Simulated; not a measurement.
# LiMg (Pm-3m): vibrational entropy S against temperature, fitted and tested on a withheld row

System: LiMg (Pm-3m), 1 Li and 1 Mg in the cell. Cell as run: a = 3.414, b = 3.414, c = 3.414 Å, angles 90.0, 90.0, 90.0°, 2 atoms. From the study “LiMg (Pm-3m): from the cell to its phonons”.

Method: DFT PBEsol, scalar-relativistic, plane waves, PAW. Settings shared by all rows: cutoff 420 eV, 12×12×12 k-mesh, 4×4×4 q-mesh, Methfessel-Paxton occupations, smearing width 0.15 eV. The program's warnings: eigensolver not converged. The phonon runs are without spin polarisation, although the cell has an odd electron count. A phonon run warned that its eigensolver left some bands unconverged in a pass. These are harmonic frequencies at zero temperature: anharmonic shifts, linewidths and thermal expansion are left out.

Harmonic thermodynamic functions per atom, from the density of states. Interpolated from a 4×4×4 q mesh.

Computed values, one withheld:

```
temperature (K)  vibrational entropy S (J/mol-atom/K)
              0                                  0.00
             50                                  1.78
            100                                  7.48
            200                                 18.86
            300                                 27.52
            400                                     ?
            500                                 39.45
            600                                 43.85
            700                                 47.61
            800                                 50.88
            900                                 53.78
           1000                                 56.38
```

**Question.** What vibrational entropy S should the row at temperature = 400 K hold? Fit a suitable law to the other rows.

**Law.** At high temperature the harmonic entropy is S = 3R [ln(T/θ₀) + 1] + b/T², with kθ₀ the geometric mean of ħω, so S − 3R ln T is a straight line in 1/T² (3R = 24.943 J/(mol K), T in K). Only rows from 300 K up are used. In symbols, S − 3R ln T = c0 + c1 (10⁴/T²), with vibrational entropy S in J/mol-atom/K.

**Fit.** Least squares on 7 rows: the means are 0.0338953 for 10⁴/T² and -115.642 for S − 3R ln T; the sums about the means are Sxx = 0.00758787 and Sxy = 0.0878148. So c1 = Sxy/Sxx = 11.5731 and c0 = -115.642 − c1 × 0.0338953 = -116.035.

```
temperature (K)    10⁴/T²  S − 3R ln T  computed     fit  computed − fit
            300   0.11111    -114.7517     27.52  27.523          -0.003
            500      0.04    -115.5635     39.45  39.441           0.009
            600  0.027778    -115.7112     43.85  43.848           0.002
            700  0.020408    -115.7962     47.61  47.607           0.003
            800  0.015625    -115.8569     50.88  50.883          -0.003
            900  0.012346    -115.8949     53.78  53.783          -0.003
           1000      0.01    -115.9229     56.38  56.384          -0.004
```

The intercept is 3R (1 − ln θ₀), so θ₀ = exp(1 − c0/3R) = 285 K, or 198 cm⁻¹.

**Prediction.** At temperature = 400 K, 10⁴/T² = 0.0625, the fit gives S − 3R ln T = -115.3117, so the law predicts 34.136 J/mol-atom/K. The computed value is 34.14 J/mol-atom/K, within one unit of its last digit of the prediction. The row lies between fitted rows, so this is an interpolation.

Cost of the run (DFPT phonons, PBEsol, LiMg, 2 atoms, k-mesh 12×12×12, cutoff 420 eV, q-mesh 4×4×4): 1.7 min of wall time on 4 threads of Arm Neoverse V2, shared host.

[Logs are printed without paths, hosts, clocks, repeated set-up lines and the standing remarks that a program may print on its own settings, such as how far it seeks lower states.]

[Hosts, paths, dates, database ids (printed as entryN), source tags and the programs' standing remarks are cut or masked in the printed files.]
